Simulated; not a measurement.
# Bands by layer and vacuum level of monolayer Hf3Te2

Aim: the bands that angle-resolved photoemission would see on monolayer Hf3Te2, and the vacuum level.

Main program and level: unnamed code; DFT, PBEsol, plane-wave PAW, default files, scalar-relativistic, in the first sound run; inputs show where later runs differ.

Most raw output is cut from this account.

### 1. The structure

It takes space group I4/mmm (No. 139, tetragonal). Conventional cell: a = 3.684 Å, b = 3.684 Å, c = 18.717 Å, α = 90.00°, β = 90.00°, γ = 90.00°. Hf has 2 Te at 3.04 Å and 8 Hf at 3.13 Å nearest. Hf has 4 Te at 2.92 Å and 4 Hf at 3.13 Å nearest. Nearest to Te lie 5 Hf at 2.92 to 3.04 Å. Farther neighbours and most contacts between anions are not listed.

### 2. The crystal that the slab is cut from

The crystal itself, as given and without relaxation, is the reference for what the surface changes.

Contents of input.yaml:

```yaml
crystal:
  lattice:
    - [-1.8418260314, 1.8418260314, 9.3584356443]
    - [1.8418260314, -1.8418260314, 9.3584356443]
    - [1.8418260314, 1.8418260314, -9.3584356443]
  atoms:
    - { symbol: Hf, position: [0.5, 0.5, 0.0] }
    - { symbol: Hf, position: [0.0924054, 0.0924054, 0.0] }
    - { symbol: Hf, position: [0.9075946, 0.9075946, 0.0] }
    - { symbol: Te, position: [0.66248323, 0.66248323, 0.0] }
    - { symbol: Te, position: [0.33751677, 0.33751677, 0.0] }
kpoints:
  mp_grid: { grid: [10, 10, 10] }
scf:
  occupations: { method: fermi_dirac, width: 0.05 }
  n_extra_bands: 4
hamiltonian:
  xc: pbesol
  pseudopotentials: { kind: paw }
output:
  forces: true
  stress: true
```

On the command line:

```
dft run input.yaml --threads 4 --pin off --max-ram 8192MiB --backend cpu --events-out ev --progress --plain --runs-dir out
```

Elapsed: 3.4 s, on 4 threads of AMD EPYC 9B45 (Zen 5), shared host; peak memory 0.89 GiB.

Numbers from this step:

```
free energy             : -60600.2273 eV
energy at zero smearing : -60600.2172 eV
smearing term TS        : 0.02017 eV
Fermi energy            : 15.32 eV
symmetry operations     : 16
pressure                : -2.293 GPa
```

Forces of up to 0.23 eV/Å remain, so this geometry is not at rest at this level. At -2.3 GPa the cell is away from the equilibrium volume of this level: left free, it would shrink.

### 3. Relaxing the atoms

System of this step: Hf3Te2. The cell holds 5 atoms: 2 Te and 3 Hf. Its edges and angles: a = 3.684 Å, b = 3.684 Å, c = 21.082 Å, α = 90.0°, β = 90.0°, γ = 90.0°. It derives from Hf3Te2. How the cell was made: sheets cut from a layered crystal; 1 sheet. Regions: L1, 1 atom (1 Te); L2, 1 atom (1 Hf); L3, 1 atom (1 Hf); rest, 2 atoms (1 Hf and 1 Te). Vacuum lies along c.

The cut or typed positions aren't at rest, and spectra shift with geometry, so the relaxation comes first. A dispersion term is on.

Contents of input.yaml:

```yaml
crystal:
  lattice:
    - [3.683652063, 0.0, 0.0]
    - [0.0, 3.683652063, 0.0]
    - [0.0, 0.0, 21.0823554049]
  atoms:
    - { symbol: Te, position: [0.0, 0.0, 0.644252274] }
    - { symbol: Hf, position: [0.5, 0.5, 0.582037322] }
    - { symbol: Hf, position: [0.0, 0.0, 0.5] }
    - { symbol: Hf, position: [0.5, 0.5, 0.417962678] }
    - { symbol: Te, position: [0.0, 0.0, 0.355747726] }
kpoints:
  mp_grid: { grid: [8, 8, 1] }
scf:
  occupations: { method: fermi_dirac, width: 0.05 }
  n_extra_bands: 8
hamiltonian:
  xc: pbesol
  pseudopotentials: { kind: paw }
  dispersion: d3bj
output:
  forces: true
  write_potential: true
  volumetric_format: []
relax:
  f_tol: 0.03
  max_steps: 45
  cell: { fix: [c, alpha, beta] }
```

Run time: 8.7 s. Hardware: 4 threads; peak memory 0.94 GiB; 32 s of CPU time.

The steps of the relaxation:

```tsv
step	energy less that of the first step (eV)	largest force component (eV/Å)	pressure (GPa)	volume (Å³)
1	0.0000	0.2632	-1.80	286.07
2	0.2475	1.0900	3.86	266.55
3	-0.0750	0.0859	-0.24	277.54
4	-0.0762	0.0445	0.03	277.45
5	-0.0765	0.0031	0.00	277.18
6*	-0.0756	0.0031	0.00	277.18
```

Relaxation steps marked * repeat the geometry before them on a plane-wave basis chosen anew for their cell, so energy and pressure can jump there. Relaxation step 2 was tried and not accepted.

The run keeps the 16 symmetry operations that it works with, so distortions that break them were not tested.

```tsv
cell as run	before	after	change
a (Å)	3.684	3.626	-1.6 %
b (Å)	3.684	3.626	-1.6 %
```

The atoms that moved most (Å, along periodic axes as changes of fractional coordinates times the final cell, across vacuum about the mean position):

```tsv
atom	dx	dy	dz	length
Hf2	0.000	0.000	-0.041	0.041
Hf4	0.000	0.000	0.041	0.041
Te1	0.000	0.000	-0.029	0.029
Te5	0.000	0.000	0.029	0.029
```

Final coordinates:

```cif
data_structure
_symmetry_space_group_name_H-M 'P 1'
_symmetry_Int_Tables_number 1
_cell_length_a 3.6259
_cell_length_b 3.6259
_cell_length_c 21.0824
_cell_angle_alpha 90.000
_cell_angle_beta 90.000
_cell_angle_gamma 90.000
_cell_volume 277.18
loop_
_atom_site_label
_atom_site_type_symbol
_atom_site_fract_x
_atom_site_fract_y
_atom_site_fract_z
_atom_site_occupancy
Te1 Te 0.00000 0.00000 0.64286 1
Hf2 Hf 0.50000 0.50000 0.58009 1
Hf3 Hf 0.00000 0.00000 0.50000 1
Hf4 Hf 0.50000 0.50000 0.41991 1
Te5 Te 0.00000 0.00000 0.35714 1
```

This step gave:

```yaml
free_energy: -60601.9683 eV
energy_at_zero_smearing: -60601.9567 eV
smearing_term_ts: 0.02328 eV
fermi_energy: 4.774 eV
pressure: -0.003961 GPa
work_function_upper_face: 4.058 eV
work_function_lower_face: 4.058 eV
```

The relaxation ends with a largest force component of 0.0031 eV/Å.

### 4. Layer-resolved bands, DOS and potential

The main run: bands along the zone's path, the projected DOS and the planar potential.

Contents of input.yaml:

```yaml
crystal:
  lattice:
    - [3.6259211392, 0.0, 0.0]
    - [0.0, 3.6259211392, 0.0]
    - [0.0, 0.0, 21.0823554049]
  atoms:
    - { symbol: Te, position: [0.0, 0.0, 0.642860335] }
    - { symbol: Hf, position: [0.5, 0.5, 0.5800903855] }
    - { symbol: Hf, position: [0.0, 0.0, 0.5] }
    - { symbol: Hf, position: [0.5, 0.5, 0.4199096145] }
    - { symbol: Te, position: [0.0, 0.0, 0.357139665] }
kpoints:
  mp_grid: { grid: [10, 10, 1] }
scf:
  occupations: { method: fermi_dirac, width: 0.05 }
  n_extra_bands: 8
hamiltonian:
  xc: pbesol
  pseudopotentials: { kind: paw }
output:
  forces: true
  write_potential: true
  volumetric_format: []
  efg: { contact_densities: true }
  dos:
    projected: true
    de: 0.05
    e_range: [-30, 12]
    method: { smearing: { sigma: 0.15, scheme: gaussian } }
  eigenstates:
    kpoints:
      - [0.5, 0.5, 0.0]
      - [0.475, 0.475, 0.0]
      - [0.45, 0.45, 0.0]
      - [0.425, 0.425, 0.0]
      - [0.4, 0.4, 0.0]
      - [0.375, 0.375, 0.0]
      # [... 40 more points ...]
      - [0.5, 0.42857143, 0.0]
      - [0.5, 0.46428571, 0.0]
    e_range: [-8.0, 4.0]
    unfold:
      supercell_matrix: [[1, 0, 0], [0, 1, 0], [0, 0, 1]]
      layers:
        axis: 3
        edges: [0.167408, 0.449608, 0.449708, 0.550292, 0.550392, 0.832592]
```

Run time: 5.7 s. Hardware: 4 threads; peak memory 1.1 GiB.

This step gave:

```
free energy                                    : -60600.0951 eV
energy at zero smearing                        : -60600.0865 eV
smearing term TS                               : 0.01722 eV
Fermi energy                                   : 4.813 eV
zero of energy                                 : Fermi level
share of occupied states in no projected shell : 0.0048 of the occupied states in the window
DOS at the Fermi level                         : 2.183 states/eV/cell
work function, upper face                      : 4.022 eV
work function, lower face                      : 4.022 eV
```

A(k,E), total over k along the path and E. Zero: Fermi level.

Ten even steps from '_' (0.0 eV⁻¹) to '@' (7.6 eV⁻¹), each cell a mean:
```
____________..==::==##%%####++==----::::--**--..____________
::::::________..++--....::..::====--==::::__..::______..::::
____..==========::==++##%%##++----::----::::____::--==::____
::::..__________..--==::..::++**++--..______..__..::____::::
____________..::::::____________::--::________==::__________
==::______..::::--..________________::++==--::..::..____::==
--++**++**====--__..::..____::::..::..__....::::::--==##++--
::::--==----::________..::::______::--==--::::--::::==--::::
______________::::::--##@@%%##++--______::--::::====..______
____..::::::::::::::==::__::....--==--::----==--..__::..____
::::..____________--==::::::--____..--==++==--==--::....::::
::::::::::______--==..______..--..____::::::::....::..::::::
__________::--****::::::::::::::....::________..::__::::____
::::::::..::****..____________..--..______________::....::::
____..--**%%--__::::..______..::::::::::::::::::::::--::____
@@@@%%**++::::..____..::::::..__....________________..++@@@@
______________..::______________..::..____________::==::____
__________________::::::::::::::....----______--++::________
______________________________________::======::____________
____________________________________________________________
____________________________________________________________
____________________________________________________________
```
Columns: k along the path (Å⁻¹) from 0 to 2.96; rows upwards: E (eV) from -7.7 to 2.55.

A(k,E), top over k along the path and E. Zero: Fermi level.

Ten even steps from '0' (0.0 eV⁻¹) to '9' (3.6 eV⁻¹), each cell a mean:
```
000000032255554322112420000000
211000004310111232221011000112
001444432234443211231100223200
220000000121012432000010010022
000000011100000012100002100000
110001112100000000122110100011
122232210121002211100111112321
011211000001220001121111012110
000000011137976420001221210000
000011111242021134323331000000
000000000341112000133334321000
222210003400001200022221121222
000002365111011201200001202100
222212651000000131000000021022
001357302210001222111111223200
998641100012221001000000001599
000000011000000001100000024200
000000000111111100320003420000
000000000000000000024442000000
000000000000000000000000000000
000000000000000000000000000000
000000000000000000000000000000
```
Columns: k along the path (Å⁻¹) from 0 to 2.96; rows upwards: E (eV) from -7.7 to 2.55.

A(k,E), middle over k along the path and E. Zero: Fermi level.

Ten even steps from '_' (0.00 eV⁻¹) to '@' (3.16 eV⁻¹), each cell a mean:
```
______________--::::==++==++--::::::....--++--..____________
......__________--::__..::..::--::::::::..__..__________....
______......::::..--++##@@##==--::..::::....________..______
________________..::==--::--++++++--________..____..________
______________::::::____________..----________--..__________
**==..____....--==..________________..++**==::..::::____--**
++##%%####****--________________......__..::------==**@@##++
----==**++++::__________________..--====--::--==::::++==----
____________..--::::....__..::::::______..::::::++##::______
____::--------::::..____________________....::--::..==::____
====::______________..::::::..__..::------::..________::====
______________________________::::..________________________
________________..::--------::..____________________________
______..______..____________________________________________
__________::________________________..............__________
____________..______________________________________________
______________....________________..________________________
__________________................__..______________________
____________________________________________________________
____________________________________________________________
____________________________________________________________
____________________________________________________________
```
Columns: k along the path (Å⁻¹) from 0 to 2.96; rows upwards: E (eV) from -7.7 to 2.55.

Peaks of A(k,E) at the labelled points: for each region the eleven nearest the zero at most, each over 6 % of that point's highest, and the highest may be left out; weight and spread sum the levels within three half widths or 0.3 eV, so near peaks share levels. Peaks of the spectral function, the first 40 of 84 rows:

```tsv
point	weight on	E (eV)	A (1/eV)	weight near the peak	rms spread of levels (eV)
M	total	-4.7	24.88	4	0.001
M	total	-3.72	6.347	1	0
M	total	-2.8	6.501	1	0
M	total	-2.36	6.324	1	0
M	total	-0.66	12.86	2	0
M	total	-0.12	12.87	2	0
M	total	0.98	6.327	1	0
M	total	2.02	6.408	1	0
M	top	-4.7	12.28	1.974	0.001
M	top	-3.72	2.82	0.444	0
M	top	-2.8	3.083	0.479	0
M	top	-2.36	0.844	0.127	0
M	top	-0.66	2.626	0.408	0
M	top	-0.12	2.608	0.404	0
M	top	0.98	2.894	0.459	0
M	top	2.02	2.442	0.381	0
M	middle	-3.72	0.704	0.111	0
M	middle	-2.36	4.634	0.745	0
M	middle	-0.66	7.592	1.182	0
M	middle	-0.12	7.635	1.189	0
M	middle	0.98	0.537	0.081	0
M	middle	2.02	1.523	0.237	0
Γ	total	-4.58	6.397	1	0
Γ	total	-3.34	6.395	1	0
Γ	total	-2.36	6.44	1	0
Γ	total	-1.4	20.51	4	0.025
Γ	total	-1.06	6.933	1	0
Γ	total	1.3	15.58	3	0.029
Γ	total	1.62	6.768	1	0
Γ	total	2.14	7.32	3	0.123
Γ	total	2.28	7.769	3	0.123
Γ	total	2.44	7.464	4	0.174
Γ	top	-4.58	2.999	0.47	0
Γ	top	-3.34	1.236	0.191	0
Γ	top	-2.36	1.906	0.294	0
Γ	top	-1.4	9.935	1.94	0.025
Γ	top	-1.06	3.191	0.459	0
Γ	top	1.3	3.267	0.673	0.031
Γ	top	1.62	2.711	0.415	0
Γ	top	2.14	1.884	1.124	0.115
```

The DOS has structure finer than the step of the table below, so its rows give means over 1 eV, whole bins alone (the curve runs from -30.0 to 2.33 eV). Peaks (eV: height): total -11.9: 96.0, -11.4: 47.0; Hf 4f -11.9: 93.6, -11.3: 44.4; Hf 5d -1.0: 3.98, -0.5: 5.20, 0.8: 3.12, 1.4: 4.19; Te 5p -4.3: 2.77, -3.4: 3.19, -2.7: 2.10, -2.3: 2.13; Te 5s -12.0: 2.11, -11.6: 2.56.

* holds the states left over by the projection beside any projected weight of its own. DOS against E, zero at the Fermi level; means over each step; 7 of 9 lines; values in states/eV/cell:

```tsv
E (eV)	total	Hf 4f	Hf 5d	Te 5p	Te 5s	Hf 6s	Hf 6p*
-14	0	0	0	0	0	0	0
-13	0.394	0.0173	0.0170	0.00440	0.262	0.0904	0.00264
-12	31.3	29.0	0.240	0.0593	1.79	0.247	0.0254
-11	14.3	13.0	0.207	0.0261	1.01	0.0352	0.0120
-10	0	0	6.6e-6	0	2.8e-5	0	0
-9	0	0	0	0	0	0	0
-8	0	0	0	0	0	0	0
-7	0	0	0	1.3e-5	0	4.3e-6	0
-6	1.11	7.8e-4	0.182	0.599	0.0390	0.275	0.0171
-5	2.61	0.00167	0.521	1.51	0.0917	0.442	0.0477
-4	3.17	0.00221	0.874	1.85	0.0830	0.301	0.0591
-3	3.27	0.00237	0.946	2.00	0.0711	0.171	0.0764
-2	3.78	0.00335	1.81	1.59	0.0430	0.261	0.0651
-1	3.94	0.00206	2.88	0.617	0.0104	0.259	0.174
0	3.11	0.00200	2.65	0.252	0.0334	0.0507	0.114
1	3.51	0.00197	2.72	0.289	0.0358	0.199	0.262
```

This run's widths, added to any smearing of the DOS itself: Gaussian 0.2 eV, Lorentzian 0.05 eV plus 0.05 an eV of depth. Table of intensity by binding energy, zero at the Fermi level; values in % of the maximum within 13 eV:

```tsv
binding energy (eV)	21.2 eV	150 eV	1486.7 eV	2150 eV	9251.7 eV
0	28.5	0.248	0.871	1.36	6.31
2	62.6	0.576	1.93	3.11	19.0
4	39.2	0.575	1.42	2.23	15.1
6	11.8	0.580	0.852	1.12	6.25
8	0.552	1.11	1.14	1.16	1.54
10	0.220	5.54	5.66	5.69	6.49
12	-	83.9	83.7	83.8	86.2
14	-	2.84	2.86	2.89	3.63
16	-	0.804	0.817	0.829	1.15
18	-	0.375	0.387	0.399	0.720
20	-	0.217	0.232	0.247	0.659
22	-	0.143	0.164	0.187	0.799
24	-	0.103	0.140	0.179	1.25
26	-	0.0843	0.165	0.253	2.63
28	-	0.101	0.405	0.741	9.80
```

Maxima picked by a test of local sharpness, so broad peaks and shoulders can be missing; peaks within 0.45 eV of a curve's cut are left out. Valence peaks, by row:

```tsv
photon energy (eV)	binding energy (eV)	height (% of the maximum within 13 eV)	main shell	its share (%)
21.2	4.3	50.37	Te 5p	58.3
21.2	3.4	53.24	Te 5p	58.44
21.2	2.15	64.89	Hf 5d	61.92
21.2	0.9	80.84	Hf 5d	86.91
21.2	0.45	100	Hf 5d	93.8
150	11.8	100	Hf 4f	99.24
1487	11.8	100	Hf 4f	98.96
2150	11.8	100	Hf 4f	98.15
2150	0.45	4.469	Hf 5d	88.76
9252	11.75	100	Hf 4f	71.88
9252	4.3	19.58	Te 5p	59.54
9252	3.4	19.19	Te 5p	64.36
9252	2.2	19.91	Te 5p	50.26
9252	0.9	19.95	Hf 5d	64.84
9252	0.45	21.14	Hf 5d	81.51
```

From the Fermi level. The planar mean, electrostatic potential by z:

z (Å), planar mean, electrostatic potential (eV) and a bar from the least value:
```
      0.0        4.0 ##############################
      0.5        4.0 ##############################
      1.0        4.0 ##############################
      1.5        4.0 ##############################
      2.0        4.0 ##############################
      2.5        4.0 ##############################
      3.0        4.0 ##############################
      3.5        4.0 ##############################
      4.0        4.0 ##############################
      4.5        4.0 ##############################
      5.0        4.0 ##############################
      5.5        3.9 ##############################
      6.0        3.3 #############################
      6.5        0.9 #######################
      7.0       -2.6 ################
      7.5       -0.9 ####################
      8.0       -7.0 #######
      8.5      -10.1 
      9.0       -8.8 ###
      9.5       -6.1 ########
     10.0       -6.2 ########
     10.5       -7.6 #####
     11.0       -6.6 #######
     11.5       -5.7 #########
     12.0       -8.6 ###
     12.5       -9.9 #
     13.0       -8.2 ####
     13.5       -1.2 ###################
     14.0       -2.3 ################
     14.5        0.1 ######################
     15.0        3.1 ############################
     15.5        3.8 ##############################
     16.0        4.0 ##############################
     16.5        4.0 ##############################
     17.0        4.0 ##############################
     17.5        4.0 ##############################
     18.0        4.0 ##############################
     18.5        4.0 ##############################
     19.0        4.0 ##############################
     19.5        4.0 ##############################
     20.0        4.0 ##############################
     20.5        4.0 ##############################
```

Shapes are the site's partial DOS without matrix elements, which overweights lines from ligand s bands. The intensity, Hf L-beta5 by emission energy less the core level's binding energy, zero at the Fermi level; read off at these points:

```tsv
emission energy less the core level's binding energy (eV)	intensity, Hf L-beta5 (% of the unpolarised maximum)
-29.0	1.43
-28.0	1.47
-27.0	1.52
-26.0	1.60
-25.0	1.71
-24.0	1.85
-23.0	2.03
-22.0	2.25
-21.0	2.52
-20.0	2.85
-19.0	3.26
-18.0	3.78
-17.0	4.47
-16.0	5.39
-15.0	6.66
-14.0	8.41
-13.0	10.7
-12.0	12.9
-11.0	14.5
-10.0	15.8
-9.0	18.0
-8.0	22.3
-7.0	29.5
-6.0	40.1
-5.0	53.8
-4.0	68.9
-3.0	84.1
-2.0	96.6
-1.3	100.0
-1.0	99.2
0.0	85.2
1.0	61.9
```

(Part 1 of 2 ends here.)

[Logs are printed without paths, hosts, clocks, repeated set-up lines and the standing remarks that a program may print on its own settings, such as how far it seeks lower states.]

[Hosts, paths, dates, database ids (printed as entryN), source tags and the programs' standing remarks are cut or masked in the printed files.]

[Maps of the electrostatic potential energy from the program leave out the sawtooth potential of an applied field or a dipole correction, so their vacuum need not be flat; work functions include it.]
